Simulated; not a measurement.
# Charge state +1 of Mg_i (8-fold void) in MgO (Fm-3m), part 2 of 2

One charge state (+1) of a self-interstitial in MgO (Fm-3m), run in a cell of 54 host atoms with 1 Mg put in.

Plane-wave PAW DFT, r2SCAN; relaxation and single points of a defect supercell at fixed charge in a uniform background.

So far: Set-up; Relaxation, r2SCAN.

## Step 3: Single point

Level of this step: plane-wave PAW DFT, r2SCAN; single point of a charged defect supercell on the structure relaxed with r2SCAN.

The relaxed structure is kept and the sampling changed to a 2×2×2 shifted mesh. This run also reports how far each state near the gap is spread, and the spin density at the nuclei.

The sampling is now a 2×2×2 shifted mesh.

File qp1_M1.point/input.yaml:

```yaml
crystal:
  checkpoint: "../qp1_M1.relax.run"
  host: checkpoint
total_charge: 1
basis:
  ecutwfc: 500
  xc_grid: 2
hamiltonian:
  xc: r2scan
kpoints:
  mp_grid: { grid: [2, 2, 2], shift: [0.5, 0.5, 0.5] }
magnetization:
  spin_polarized: true
  initial_magnetization: 1
  spin_locking: { lock_magnetization: hard }
scf:
  occupations: { method: fermi_dirac, width: 0.01 }
  max_iter: 60
output:
  forces: true
  eigenvalues: true
  charged_corrections:
    epsilon: 3.23
    static_epsilon: 10.09
    defect_position: [0.25, 0.25, 0.916667]
  eigenstates: { localisation: true }
  populations: true
  efg: {}
checkpoint:
  read: "../qp1_M1.relax.run"
  write: "../qp1_M1.point.run"
  compress: false
  write_wavefunctions: false
  write_every: 100000
```

Launch:

```console
$ dft run input.yaml --threads 4 --pin off --max-ram 7536MiB --backend cpu --events-out ev --progress --plain --runs-dir out
```

Numbers of over 12 decimals in the logs are rounded to 6 here.

The program printed:

```text
[...]
crystal.checkpoint: the structure is that of <dir>, a `relax` run, at its step 6: its result, under r2scan at a charge of 1 e; 55 atoms read, 0 with a starting moment; crystal.structure_sha256 for this input is
[...]
Crystal: 55 atoms, lattice volume = 501.666 Å³
Basis set: ecut = 500 eV, 12675 PW (Γ), exchange–correlation on 144×144×144 points (8 copies of the dense FFT grid, shifted against one another)
Bands: 276, of which v1, the nominal top of the filled ones, is band 221 counted from 1 (220 counted from 0)
Symmetry: 1 space group operations
[...]
k-points: 4 of 8 (time reversal used)
[...]
Stability of the state it starts from, as read at its close in the collinear treatment: not read, because the mixer in use, unlike msr1, does not test its closes by its own steps (another_mixer); its run was given moments
Starting moments: Σ|m| = 1 μB on 55 of 55 sites; this step starts from the density that it was given
[...]
SCF iter  10: F=-69382.847400 eV  HF=-69382.847400 eV  |F-HF|=2.44e-9  |Δ(HF+E_count)|=   3.64e-8  Δρ=1.51e-6 (↑1.51e-6 ↓1.46e-6)  dr2=3.14e-8  dr2_τ=4.52e-10  dr2_m=3.74e-10  M=1.000 μB ∫|m|=1.027 μB  ethr=2.27e-11  ⟨swp⟩=6.8  Hψ=7738  notcnv=0
SCF 1 converged in 10 iterations: F = -69382.847400 eV  dr2 = 3.14e-8
[...]
this state was not tested for a lower state beside it, because the mixer in use, unlike msr1, does not test its closes by its own steps (another_mixer; see scf.mixing.algorithm and scf.lower_state_search)
SCF converged after 10 iterations
Magnetization: 1.0000 μB (221.0000 up, 220.0000 down)
Absolute magnetization: 1.0267 μB (∫|ρ↑−ρ↓|, with the PAW one-centre terms)
[...]
Per-site moments (μB) at R_I (Å): [(0.00424564, 0.857866), (0.021985, 0.760383), (0.00384992, 0.858033), [... 52 left out ...]
Free energy (F): -69382.847400 eV
[...]
Internal energy: -69382.847400 eV  (E = F + TS)
E sigma→0 (E₀):  -69382.847400 eV
Fermi energy:    14.407621 (↑ 15.155769, ↓ 11.038151) eV
[...]
--- Forces (eV/Å), atoms counted from 1 ---
  atom   1  Mg     0.01234733     0.01017535     0.08578439
  atom   2  O      0.14219067     0.13753923    -0.17152471
  [... 3 atoms left out ...]
  atom   6  O     -0.13036232    -0.13237178    -0.13701401
  atom   7  Mg    -0.04873702     0.03953853     0.04214164
  [... 4 atoms left out ...]
  atom  12  O      0.14950833    -0.17529773     0.14005422
  [... 6 atoms left out ...]
  atom  19  Mg     0.04244767    -0.04700173     0.04787188
  [... 4 atoms left out ...]
  atom  24  O     -0.17904669     0.15440156     0.14876575
  atom  25  Mg    -0.04376390    -0.03624554    -0.03447871
  [... 3 atoms left out ...]
  atom  29  Mg     0.04384495     0.04673212    -0.04712012
  [... 25 atoms left out ...]
  atom  55  Mg     0.00199637    -0.01051416    -0.01715980
  max |Σ_I F_I| component: 2.11e-2 eV/Å
--- PAW observables at the nuclei: V_zz in 10²¹ V/m², potentials from the cell's mean, atoms counted from 1 ---
  atom   1  Mg V_zz =    +0.077781   η = 0.8598   by run symmetry: allowed
            electrostatic potential = -1106.043385 V   contact ρ = 7782.274979 e/Å³   contact ρ_s (e/Å³): all electrons +0.363332, valence +0.355043
  atom   2  O  V_zz =    -0.986932   η = 0.0215   by run symmetry: allowed
[...]
atom   6  O  V_zz =    -0.877046   η = 0.0059   by run symmetry: allowed
[...]
atom   7  Mg V_zz =    +2.614359   η = 0.0061   by run symmetry: allowed
[...]
atom  12  O  V_zz =    -0.989120   η = 0.0259   by run symmetry: allowed
[...]
atom  19  Mg V_zz =    +2.627032   η = 0.0083   by run symmetry: allowed
[...]
atom  24  O  V_zz =    -1.000933   η = 0.0144   by run symmetry: allowed
[...]
atom  25  Mg V_zz =    +2.686034   η = 0.0023   by run symmetry: allowed
[...]
atom  29  Mg V_zz =    +2.627730   η = 0.0079   by run symmetry: allowed
[...]
atom  55  Mg V_zz =    +0.067207   η = 0.5103   by run symmetry: allowed
[...]
--- Charged-cell corrections in eV (Makov–Payne, q = +1.000 e, ε = 3.230 of the electrons, 10.090 with the ions) ---
[...]
E_corr1          = +0.810253  (monopole, q²α_M/2εL)
  F Makov-Payne    = n/a  (the rows are of the electrons' constant alone; dft place-levels tells what screens the charge)
[...]
--- Band table (eV; the first three rows and the last of 8) ---
[...]
[... further k-points left out ...]
--- Löwdin populations: 55 sites ---
  site symbol       q [e]    m [muB]
     0     Mg      8.4486     0.0169
     1      O      7.4141     0.0274
  [... 3 atoms left out ...]
     5      O      7.4137     0.0274
     6     Mg      8.4865     0.0456
  [... 4 atoms left out ...]
    11      O      7.4142     0.0274
  [... 6 atoms left out ...]
    18     Mg      8.4865     0.0457
  [... 4 atoms left out ...]
    23      O      7.4143     0.0274
    24     Mg      8.4890     0.0487
  [... 3 atoms left out ...]
    28     Mg      8.4859     0.0452
  [... 25 atoms left out ...]
    54     Mg      8.5353     0.0931
  spilling = 0.008697 (of n_electrons = 441.000000)
```

It took 2 min on 4 threads of Arm Neoverse V2, shared host; peak memory 4 GiB.

Under r2SCAN at a 2×2×2 shifted mesh the largest force component on this structure is 0.18 eV/Å, so it isn't at rest in these settings.

From eigenstates.tsv, first k-point; energies on the run's zero. The participation number counts the atoms that a state is spread over, of 55; bands count from 0.

| spin | band | energy (eV) | occupation | participation | largest share on | share |
| --- | --- | --- | --- | --- | --- | --- |
| down | 214 | 7.574 | 1.00 | 16.6 | O4 | 0.10 |
| down | 215 | 7.636 | 1.00 | 18.3 | O52 | 0.13 |
| down | 216 | 7.717 | 1.00 | 24.3 | O26 | 0.09 |
| down | 217 | 7.717 | 1.00 | 24.3 | O26 | 0.09 |
| down | 218 | 8.009 | 1.00 | 24.1 | O50 | 0.08 |
| down | 219 | 8.009 | 1.00 | 24.0 | O4 | 0.08 |
| down | 220 | 14.060 | 0.00 | 50.7 | O2 | 0.03 |
| down | 221 | 15.938 | 0.00 | 45.1 | Mg25 | 0.04 |
| down | 222 | 16.548 | 0.00 | 43.0 | O6 | 0.06 |
| down | 223 | 16.651 | 0.00 | 32.5 | Mg19 | 0.07 |
| down | 224 | 16.653 | 0.00 | 32.7 | Mg29 | 0.08 |
| up | 215 | 7.615 | 1.00 | 17.6 | O52 | 0.14 |
| up | 216 | 7.691 | 1.00 | 23.9 | O26 | 0.09 |
| up | 217 | 7.691 | 1.00 | 23.9 | O26 | 0.09 |
| up | 218 | 7.984 | 1.00 | 23.5 | O50 | 0.08 |
| up | 219 | 7.985 | 1.00 | 23.4 | O4 | 0.08 |
| up | 220 | 13.933 | 1.00 | 48.6 | O2 | 0.03 |
| up | 221 | 15.805 | 0.00 | 42.8 | Mg25 | 0.05 |
| up | 222 | 16.419 | 0.00 | 41.3 | O6 | 0.07 |
| up | 223 | 16.497 | 0.00 | 28.8 | Mg19 | 0.08 |
| up | 224 | 16.500 | 0.00 | 28.9 | Mg29 | 0.09 |
| up | 225 | 16.723 | 0.00 | 46.6 | Mg25 | 0.06 |

Valence electrons by atom (Löwdin), nearest atoms first, with the excess over far atoms of the same element, which can also hold differences between inequivalent host sites (the log counts sites from 0):

| atom | distance from the centre (Å) | electrons | excess |
| --- | --- | --- | --- |
| Mg55 | 0.01 | 8.535 | 0.091 |
| O6 | 1.84 | 7.414 | -0.010 |
| O2 | 1.84 | 7.414 | -0.010 |
| O12 | 1.85 | 7.414 | -0.010 |
| O24 | 1.85 | 7.414 | -0.009 |
| Mg7 | 2.22 | 8.486 | 0.042 |
| Mg19 | 2.23 | 8.486 | 0.042 |
| Mg29 | 2.23 | 8.486 | 0.042 |

The atoms' spheres hold 0.45 of the 1 μB, none over 0.03 μB.

Isotropic hyperfine couplings from the contact spin densities (Fermi contact term with core polarisation, no dipolar part), the largest:

| atom | isotope | distance from the centre (Å) | contact spin density (e/Å³) | A (MHz) |
| --- | --- | --- | --- | --- |
| O6 | 17O | 1.84 | 2.04 | -183.4 |
| O2 | 17O | 1.84 | 1.97 | -177.0 |
| O12 | 17O | 1.85 | 1.96 | -176.3 |
| O24 | 17O | 1.85 | 1.96 | -176.2 |
| O8 | 17O | 3.53 | 0.789 | -70.9 |
| O20 | 17O | 3.53 | 0.789 | -70.8 |
| O30 | 17O | 3.53 | 0.787 | -70.7 |
| O14 | 17O | 3.52 | 0.728 | -65.4 |
| O38 | 17O | 3.52 | 0.727 | -65.3 |
| O48 | 17O | 3.52 | 0.726 | -65.2 |

From the caveats of place-levels on the r2SCAN run of this state at a 2×2×2 shifted mesh, each cut to its opening words:

- charge +1 (1 μB): it parts from the run at its places by a charge that spreads by about 2.2 Å along one vector (1.3 Å or more is wide), by its potential at epsilon 3.23, taken [...]
- charge +1 (1 μB): its alignment with the host at atomic sites is doubtful: the mean over the far sites moves by -0.0992 eV from their farther parts to their nearer, more than [...]
- charge +1 (1 μB): the host's ions (past the first shell or, of a walk that freed a part, those that it held) aren't shown at rest: they stand up to 0.041 Å off their sites, 1.40 [...]
- charge +1 (1 μB): its displacements don't fall off away from the defect: farther atoms stand 0.016 Å off the host's places
- charge +1 (1 μB): its moments are held at its close (magnetization.spin_locking), by a field of 0.347 eV a Bohr magneton, and its energy and levels are of the state that this [...]
- charge +1 (1 μB): flagged: stability check not made

## Step 4: Outcome

```yaml
charge: +1
total_moment: 1.00 μB, locked in the input
energy_gained_in_the_first_finished_relaxation_of_this_state_as_set_up: 8.38 eV, from the start as set up
largest_displacement_from_the_places_given_at_the_start: 0.41 Å
neighbours_of_mg55: O 1.84, O 1.84, O 1.84, O 1.85, Mg 2.23, Mg 2.23, Mg 2.23, Mg 2.23 Å
states_at_the_filling_edge: highest filled above lowest empty
```

In words: At charge +1 the cell relaxes by 8.38 eV from its start (a figure that depends in part on that start) in its first finished relaxation; after the last one (r2SCAN) atoms stand up to 0.41 Å from the places given at the start. place-levels (r2SCAN) holds charge +1 at 1 μB, and puts (+2/+1) at 5.68 eV and (+1/0) at 5.70 eV (with band filling) (no change of the lowest state) above the valence top, with a gap of 5.68 eV. The energy fell by 8.383 eV from the randomly displaced start; against the sites as typed, Mg25 ends farthest off, by 0.41 Å, once the mean shift is taken out. Against a neutral run at the same places, place-levels reads the difference in charge as wide (2.17 Å where it is widest against the cell, wide from 1.26 Å); the carrier so read can be that of either run. Under r2SCAN at a 2×2×2 shifted mesh, the highest filled level lies above the lowest empty one, over k-points or spin channels, under a smearing of 0.01 eV. Under r2SCAN the spin or a carrier reads as spread out; as far as it is, those hyperfine couplings shrink as the cell grows and aren't those of a centre alone. Keep in mind: the images are only 8.9 Å apart; r2SCAN makes the gap too small and tends to spread out bound carriers; force components of up to 0.18 eV/Å remain in a run at the final settings.

[Logs are printed without paths, hosts, clocks, repeated set-up lines and the standing remarks that a program may print on its own settings, such as how far it seeks lower states.]

[Hosts, paths, dates, database ids (printed as entryN), source tags and the programs' standing remarks are cut or masked in the printed files.]

[A defect's name tells the site on which it was built; relaxed atoms can leave that site.]

[For some hosts the program warned that the k-mesh of the response run may be too coarse for force constants and the static dielectric constant; such warnings are not shown here.]
